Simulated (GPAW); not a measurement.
# Al on a Ti site in TiS: the Al K absorption edge, part 3 of 3

Aim: near-edge spectra at the defect, next to it and farther off in Al on a Ti site in TiS.

GPAW 26.7.0; X-ray absorption from dipole matrix elements to empty bands, plane-wave PAW PBE.

So far. Step 5 (Spectrum with XCH, Al atom 1): Main maxima below 24 eV (height): 1.9 eV (1.52), 4.1 eV (3.80), 8.1 eV (0.79), 10.6 eV (0.58) and 15.1 eV (1.25). A K edge sees empty p states on the absorber. Step 5 (Spectrum with XCH, Al atom 1): The total-energy difference is 1558.06 eV. The tabulated edge of the element is 1559 eV. The functional leaves an error of a few eV in such absolute values.

### Step 7. Spectrum with XCH, S atom 9

The holes are 6.4 Å apart. The excited electron is kept in the cell, where it fills the lowest empty states and screens the hole. After the field has converged, empty bands are computed with the density fixed and the dipole matrix elements are summed.

The absorber has 3 Ti at 2.45 Å, 1 Al at 2.50 Å and 2 Ti at 2.50 Å (trigonal prismatic; 2.5 Å from the defect atom).

Input file xas.py:

```python
import numpy as np
from ase import Atoms
from ase.parallel import parprint, paropen
from gpaw import GPAW, PW, FermiDirac, Mixer, MixerDif, setup_paths
from gpaw.test import gen
setup_paths.insert(0, '.')
gen('S', name='fch1s', xcname='PBE', corehole=(1, 0, 1), write_xml=True)
from gpaw.mpi import world
world.barrier()

atoms = Atoms('AlTi7S8',
    cell=[[0, 0, -6.43412422],
     [-3.26717078, -5.65890579, 0],
     [-6.53434156, 0, 0]],
    scaled_positions=[[0.0014924, 0.8359321, 0.8332614],
     [0.9992866, 0.8324156, 0.3347561],
     [0.499452, 0.8334858, 0.8336979],
     [0.9990916, 0.3338968, 0.8322816],
     [0.4996369, 0.8361998, 0.3324933],
     [0.9995119, 0.334175, 0.334194],
     [0.4995219, 0.3321082, 0.8366129],
     [0.4999122, 0.332692, 0.3313364],
     [0.7454482, 0.9997943, 0.000735],
     [0.7461088, 0.000013, 0.5010048],
     [0.2528768, 0.0004832, 0.0005587],
     [0.7462756, 0.5009451, 0.9996939],
     [0.2536867, 0.0007816, 0.4995616],
     [0.7503577, 0.5001597, 0.5002917],
     [0.2527023, 0.5003546, 0.9998772],
     [0.2486723, 0.500273, 0.5002535]],
    magmoms=[0.5, 0.0, 0.0, 0.0, 0.0, 0.0, 0.0, 0.0, 0.0, 0.0, 0.0, 0.0, 0.0, 0.0, 0.0, 0.0],
    pbc=True)
atoms.calc = calc = GPAW(legacy_gpaw=True, mode=PW(400), xc='PBE', setups={8: 'fch1s'},
    kpts={'size': (2, 3, 3), 'gamma': True}, occupations=FermiDirac(0.1),
    charge=-1, mixer=MixerDif(0.05, 8, 50), maxiter=150,
    convergence={'density': 0.0001}, txt='scf.txt')
energy = atoms.get_potential_energy() + calc.get_reference_energy()
ef = calc.get_fermi_level()
out = dict(energy=energy, fermi=ef, forces=atoms.get_forces().tolist(), magmoms=atoms.get_magnetic_moments().tolist())
parprint(f'all-electron energy {energy:.4f} eV, Fermi level {ef:.4f} eV')
ev = np.array([[calc.get_eigenvalues(k, s) for k in range(len(calc.get_ibz_k_points()))] for s in range(calc.get_number_of_spins())])
out['homo'], out['lumo'], out['counts'] = ev[ev < ef].max(), ev[ev > ef].min(), sorted(set((ev < ef).sum((0, 2)).tolist()))
out['filled'] = (ev[:, 0] < ef).sum(1).tolist()

from ase.units import Ha
from gpaw.xas import dipole_matrix_elements
nb = int(calc.get_number_of_electrons() / 2) + 148
top, nb = nb, nb + 8 + nb // 12
nscf = calc.fixed_density(kpts={'size': (3, 3, 3), 'gamma': True}, nbands=nb,
    convergence={'bands': top, 'eigenstates': 1e-5}, maxiter=60, txt='nscf.txt')
cell = atoms.cell.array
ops = [cell.T @ U.T @ np.linalg.inv(cell.T) for U in nscf.wfs.kd.symmetry.op_scc]
E = np.arange(-6, 28, 0.1)
fwhm = np.interp(E, [4, 25], [0.9, 3.5])
Y, X, zero, highest = 0, 0, 1e9, 1e9
for spin in range(nscf.get_number_of_spins()):
    wfs = nscf.wfs
    A = dipole_matrix_elements(wfs.setups[8])
    eps = np.zeros((wfs.kd.nibzkpts, nb))
    d = np.zeros((3, A.shape[1], wfs.kd.nibzkpts, nb), complex)
    for kpt in wfs.kpt_u:
        if kpt.s == spin and 8 in kpt.P_ani:
            eps[kpt.k] = kpt.eps_n * Ha
            d[:, :, kpt.k] = (kpt.weight * wfs.nspins / 2) ** 0.5 * np.inner(A, kpt.P_ani[8])
    world.sum(eps)
    world.sum(d)
    T = np.einsum('amkn,bmkn->abkn', d, d.conj()).real
    T = sum(np.einsum('ai,ijkn,bj->abkn', R, T, R) for R in ops) / len(ops)
    empty = eps > ef
    zero, highest = min(zero, eps[empty].min()), min(highest, eps[:, top - 1].min())
    lines = [(eps, T, empty)] if spin == 0 else lines + [(eps, T, empty)]
for eps, T, empty in lines:
    f = np.einsum('aakn->akn', T).reshape(3, -1)
    x = eps.ravel() - zero
    w = np.interp(x, E, fwhm) / 2.35482
    g = np.exp(-0.5 * ((E[:, None] - x) / w) ** 2) / (w * (2 * np.pi) ** 0.5)
    Y = Y + (f * empty.ravel()) @ g.T
    X = X + (f * ~empty.ravel()) @ g.T
out.update(E=E.round(2).tolist(), xas=Y.tolist(), xes=X.tolist(), zero=zero, valid=highest - zero, nk=len(eps), nb=nb)
for i in range(0, len(E), 10):
    parprint(f'{E[i]:7.2f}', *(f'{v:10.3e}' for v in Y[:, i]))
import json
with paropen('out.json', 'w') as f:
    json.dump(out, f)
```

Run with:

```bash
$ OMP_NUM_THREADS=1 mpirun -n 4 gpaw python xas.py
```

Numbers of over 12 decimals in the logs are rounded to 6 here.

The program printed:

```text
Input parameters:
  charge: -1
  convergence: {density: 0.0001}
  kpts: {gamma: True,
         size: (2, 3, 3)}
  maxiter: 150
  mixer: {backend: pulay,
          beta: 0.05,
          method: difference,
          nmaxold: 8,
          weight: 50}
  mode: {ecut: 400.0,
         name: pw}
  occupations: {fixmagmom: False,
                name: fermi-dirac,
                width: 0.1}
  setups: {8: fch1s}
  xc: PBE

[...]
3s:      -1.143740    -1.144551
3p:      -0.718992    -0.719674
*d:                   -0.150764
*f:                   -0.016520
-------------------------------
all-electron energy -253669.3110 eV, Fermi level 10.5026 eV
  -6.00  2.013e-61  1.017e-61  6.319e-62
  -5.00  4.665e-45  2.353e-45  1.477e-45
  -4.00  1.160e-31  5.860e-32  3.709e-32
  -3.00  3.146e-21  1.622e-21  1.031e-21
[...]
26.00  3.532e-06  3.800e-06  3.767e-06
  27.00  3.855e-06  4.251e-06  3.992e-06
[key lines of the parts left out:]
Converged after 34 iterations.
Dipole moment: (-16.618314, -9.606901, -0.446364) |e|*Ang
Free energy:   -131.059021
Fermi level: 10.50256
```

The job ended after 5.9 min (4 MPI ranks of Arm Neoverse V2, shared host; peak memory 0.71 GiB).

The S K spectrum, S atom 9, excited-electron core hole (neutral cell) (energy from the lowest empty level; intensity scaled to a mean of 1 over the first 20 eV):

```
E (eV)  isotropic  ε ∥ x  ε ∥ y  ε ∥ z
  -2.0       0.00   0.00   0.00   0.00
  -1.0       0.00   0.00   0.00   0.00
   0.0       0.19   0.22   0.20   0.16
   1.0       1.29   1.32   1.35   1.19
   2.0       1.75   1.81   1.91   1.52
   3.0       1.21   0.98   1.04   1.61
   4.0       0.60   0.51   0.59   0.70
   5.0       0.89   0.84   0.68   1.16
   6.0       1.23   1.18   1.03   1.49
   7.0       1.05   0.99   1.00   1.15
   8.0       0.85   0.88   0.81   0.86
   9.0       1.19   1.33   1.33   0.92
  10.0       1.39   1.37   1.42   1.38
  11.0       1.19   1.05   1.14   1.38
  12.0       0.72   0.66   0.66   0.83
  13.0       0.55   0.55   0.50   0.59
  14.0       0.62   0.65   0.66   0.55
  15.0       0.81   0.83   0.88   0.72
  16.0       0.99   1.02   1.02   0.93
  17.0       1.11   1.14   1.14   1.04
  18.0       1.05   1.07   1.05   1.05
  19.0       0.89   0.90   0.85   0.93
  20.0       0.80   0.84   0.78   0.77
  21.0       0.81   0.87   0.83   0.73
  22.0       0.86   0.88   0.89   0.79
  23.0       0.84   0.82   0.87   0.83
  24.0       0.76   0.72   0.77   0.78
  25.0       0.70   0.66   0.70   0.73
  26.0       0.70   0.67   0.72   0.72
```

Main maxima below 24 eV (height): 1.7 eV (1.83), 6.3 eV (1.27), 10.1 eV (1.39), 17.2 eV (1.11) and 22.3 eV (0.86). A K edge sees empty p states; the first features are S p mixed into the empty d states of the Ti neighbours, and the broad ones above probably into the cations' higher empty bands.

The total-energy difference is 2466.78 eV. The functional leaves an error of a few eV in such absolute values.

### Step 8. Spectrum with XCH, S atom 16

The holes are 6.4 Å apart. The excited electron is kept in the cell, where it fills the lowest empty states and screens the hole. After the field has converged, empty bands are computed with the density fixed and the dipole matrix elements are summed.

The absorber has 3 Ti at 2.47 Å and 3 Ti at 2.49 Å (trigonal prismatic; 4.1 Å from the defect atom).

xas.py: that of step 7 with these lines changed.

```diff
@@ -32,3 +32,3 @@
     pbc=True)
-atoms.calc = calc = GPAW(legacy_gpaw=True, mode=PW(400), xc='PBE', setups={8: 'fch1s'},
+atoms.calc = calc = GPAW(legacy_gpaw=True, mode=PW(400), xc='PBE', setups={15: 'fch1s'},
     kpts={'size': (2, 3, 3), 'gamma': True}, occupations=FermiDirac(0.1),
@@ -57,3 +57,3 @@
     wfs = nscf.wfs
-    A = dipole_matrix_elements(wfs.setups[8])
+    A = dipole_matrix_elements(wfs.setups[15])
     eps = np.zeros((wfs.kd.nibzkpts, nb))
@@ -61,5 +61,5 @@
     for kpt in wfs.kpt_u:
-        if kpt.s == spin and 8 in kpt.P_ani:
+        if kpt.s == spin and 15 in kpt.P_ani:
             eps[kpt.k] = kpt.eps_n * Ha
-            d[:, :, kpt.k] = (kpt.weight * wfs.nspins / 2) ** 0.5 * np.inner(A, kpt.P_ani[8])
+            d[:, :, kpt.k] = (kpt.weight * wfs.nspins / 2) ** 0.5 * np.inner(A, kpt.P_ani[15])
     world.sum(eps)
```

The program printed:

```text
Input parameters:
  charge: -1
  convergence: {density: 0.0001}
  kpts: {gamma: True,
         size: (2, 3, 3)}
  maxiter: 150
  mixer: {backend: pulay,
          beta: 0.05,
          method: difference,
          nmaxold: 8,
          weight: 50}
  mode: {ecut: 400.0,
         name: pw}
  occupations: {fixmagmom: False,
                name: fermi-dirac,
                width: 0.1}
  setups: {15: fch1s}
  xc: PBE

[...]
3s:      -1.143740    -1.144551
3p:      -0.718992    -0.719674
*d:                   -0.150764
*f:                   -0.016520
-------------------------------
all-electron energy -253669.2184 eV, Fermi level 10.5045 eV
  -6.00  3.961e-62  4.128e-62  1.554e-64
  -5.00  9.038e-46  9.415e-46  8.855e-48
  -4.00  2.207e-32  2.298e-32  8.322e-34
  -3.00  5.911e-22  6.142e-22  9.963e-23
[...]
26.00  3.960e-06  3.960e-06  3.773e-06
  27.00  4.525e-06  4.530e-06  4.019e-06
[key lines of the parts left out:]
Converged after 32 iterations.
Dipole moment: (-16.599990, -9.571920, 0.037361) |e|*Ang
Free energy:   -130.967476
Fermi level: 10.50452
```

It took 5.8 min on 4 MPI ranks; peak memory 0.71 GiB; 23 min of CPU time.

The S K spectrum, S atom 16, excited-electron core hole (neutral cell) (energy from the lowest empty level; intensity scaled to a mean of 1 over the first 20 eV):

```
E (eV)  isotropic  ε ∥ x  ε ∥ z
  -2.0       0.00   0.00   0.00
  -1.5       0.00   0.00   0.00
  -1.0       0.00   0.00   0.00
  -0.5       0.01   0.01   0.02
   0.0       0.15   0.14   0.17
   0.5       0.65   0.65   0.67
   1.0       1.58   1.72   1.29
   1.5       2.22   2.51   1.64
   2.0       2.00   2.14   1.72
   2.5       1.51   1.41   1.70
   3.0       1.16   1.06   1.36
   3.5       0.70   0.69   0.72
   4.0       0.33   0.24   0.52
   4.5       0.39   0.23   0.69
   5.0       0.69   0.46   1.14
   5.5       0.99   0.72   1.53
   6.0       1.22   1.01   1.67
   6.5       1.22   1.15   1.37
   7.0       1.00   1.02   0.94
   7.5       0.82   0.86   0.75
   8.0       0.82   0.85   0.75
   8.5       0.95   1.00   0.84
   9.0       1.14   1.20   1.02
   9.5       1.31   1.31   1.31
  10.0       1.43   1.36   1.58
  10.5       1.48   1.37   1.69
  11.0       1.35   1.27   1.53
  11.5       1.07   1.01   1.20
  12.0       0.80   0.76   0.87
  12.5       0.62   0.62   0.64
  13.0       0.56   0.59   0.49
  13.5       0.57   0.64   0.41
  14.0       0.64   0.76   0.40
  14.5       0.75   0.88   0.47
  15.0       0.85   0.97   0.59
  15.5       0.92   1.01   0.73
  16.0       0.97   1.03   0.84
  16.5       1.02   1.07   0.93
  17.0       1.05   1.09   0.99
  17.5       1.05   1.06   1.04
  18.0       1.00   0.97   1.06
  18.5       0.93   0.86   1.05
  19.0       0.85   0.77   1.00
  19.5       0.80   0.73   0.93
  20.0       0.78   0.74   0.86
  20.5       0.79   0.78   0.81
  21.0       0.82   0.83   0.80
  21.5       0.86   0.87   0.83
  22.0       0.89   0.90   0.87
  22.5       0.90   0.89   0.91
  23.0       0.88   0.87   0.92
  23.5       0.85   0.83   0.90
  24.0       0.81   0.78   0.86
  24.5       0.77   0.75   0.81
  25.0       0.74   0.73   0.76
  25.5       0.73   0.73   0.73
  26.0       0.75   0.76   0.72
  26.5       0.79   0.81   0.74
```

Main maxima below 24 eV (height): 1.6 eV (2.23), 6.2 eV (1.26), 10.4 eV (1.48), 17.2 eV (1.06) and 22.5 eV (0.90). 

The total-energy difference is 2466.87 eV.

### Step 9. The sites side by side

```
atom                                                                                        surroundings  onset shift (eV)  energy of the highest intensity below 16 eV
   9  3 Ti at 2.45 Å, 1 Al at 2.50 Å and 2 Ti at 2.50 Å (trigonal prismatic; 2.5 Å from the defect atom)             +0.00                                          1.7
  16                  3 Ti at 2.47 Å and 3 Ti at 2.49 Å (trigonal prismatic; 4.1 Å from the defect atom)             +0.09                                          1.6
```

On one energy scale, from the first site's zero:

```
E (eV)  atom 9  atom 16
  -2.0    0.00     0.00
  -1.0    0.00     0.00
   0.0    0.19     0.10
   1.0    1.29     1.40
   2.0    1.75     2.08
   3.0    1.21     1.23
   4.0    0.60     0.37
   5.0    0.89     0.62
   6.0    1.23     1.19
   7.0    1.05     1.04
   8.0    0.85     0.81
   9.0    1.19     1.11
  10.0    1.39     1.41
  11.0    1.19     1.39
  12.0    0.72     0.84
  13.0    0.55     0.56
  14.0    0.62     0.62
  15.0    0.81     0.83
  16.0    0.99     0.96
  17.0    1.11     1.05
  18.0    1.05     1.01
  19.0    0.89     0.86
  20.0    0.80     0.78
  21.0    0.81     0.81
  22.0    0.86     0.88
  23.0    0.84     0.89
  24.0    0.76     0.82
  25.0    0.70     0.74
  26.0    0.70     0.74
```

### Step 10. Results

```
absorber and edge                                    : Al K, atom 1 of the ground-state input (counted from 1)
surroundings                                         : 1 S at 2.48 Å, 4 S at 2.49 Å and 1 S at 2.51 Å (trigonal prismatic; the defect atom itself)
highest intensity below 16 eV                        : 4.1 eV above the zero, height 3.80
photon energy of the zero (spin-polarised hole, raw) : 1558.1 eV (uncertain by a few eV)
```

**Reading.** The Al K edge of atom 1, with 1 S at 2.48 Å, 4 S at 2.49 Å and 1 S at 2.51 Å (trigonal prismatic; the defect atom itself), has its highest intensity of the first 16 eV at 4.1 eV above the zero, near 1562 eV in photon energy (uncertain by a few eV), 3.8 times the mean level of the first 20 eV (Gaussian full width 0.9 eV up to 4 eV, rising linearly to 3.5 eV at 25 eV). The S K spectra of the 2 sites differ in shape by up to 12 % r.m.s. after the best shift, and their zeros spread over 0.09 eV. At the Al K edge of atom 1 polarisation matters most near 4.5 eV, where the curves differ by 2.7 on this scale. The hole lies in one spin channel, while the script sums the empty states of both and takes the lower zero; where the two channels are split, this blurs and shifts the curve. The cell shows no gap over 0.35 eV; the host's own band filling, the defect's levels or the functional may be the cause. The starting moments shrank to 0.00 μB or less, so this is hardly a magnetic state. In so small a cell the defects form an ordered array, and no site is far from one. The holes are only 6.4 Å apart, so the shape is probably not converged with cell size; no larger cell was run here. The mesh is coarse (0.37 Å⁻¹ between points), so small maxima may be mesh ripples.

[Banner, clock and machine lines of the logs are left out without a mark of their own.]

[Logs are printed without paths, hosts, clocks, repeated set-up lines and the standing remarks that a program may print on its own settings, such as how far it seeks lower states.]

[Hosts, paths, dates, database ids (printed as entryN), source tags and the programs' standing remarks are cut or masked in the printed files.]

[Lists of maxima count a maximum above −3 eV only where it reaches 4 % of the highest in the window and stands out from its surroundings by 2 % of it (1.5 % where it reaches 55 %); shoulders and weaker maxima are passed over, and of the rest the first, up to two pre-edge ones and the few strongest are named.]
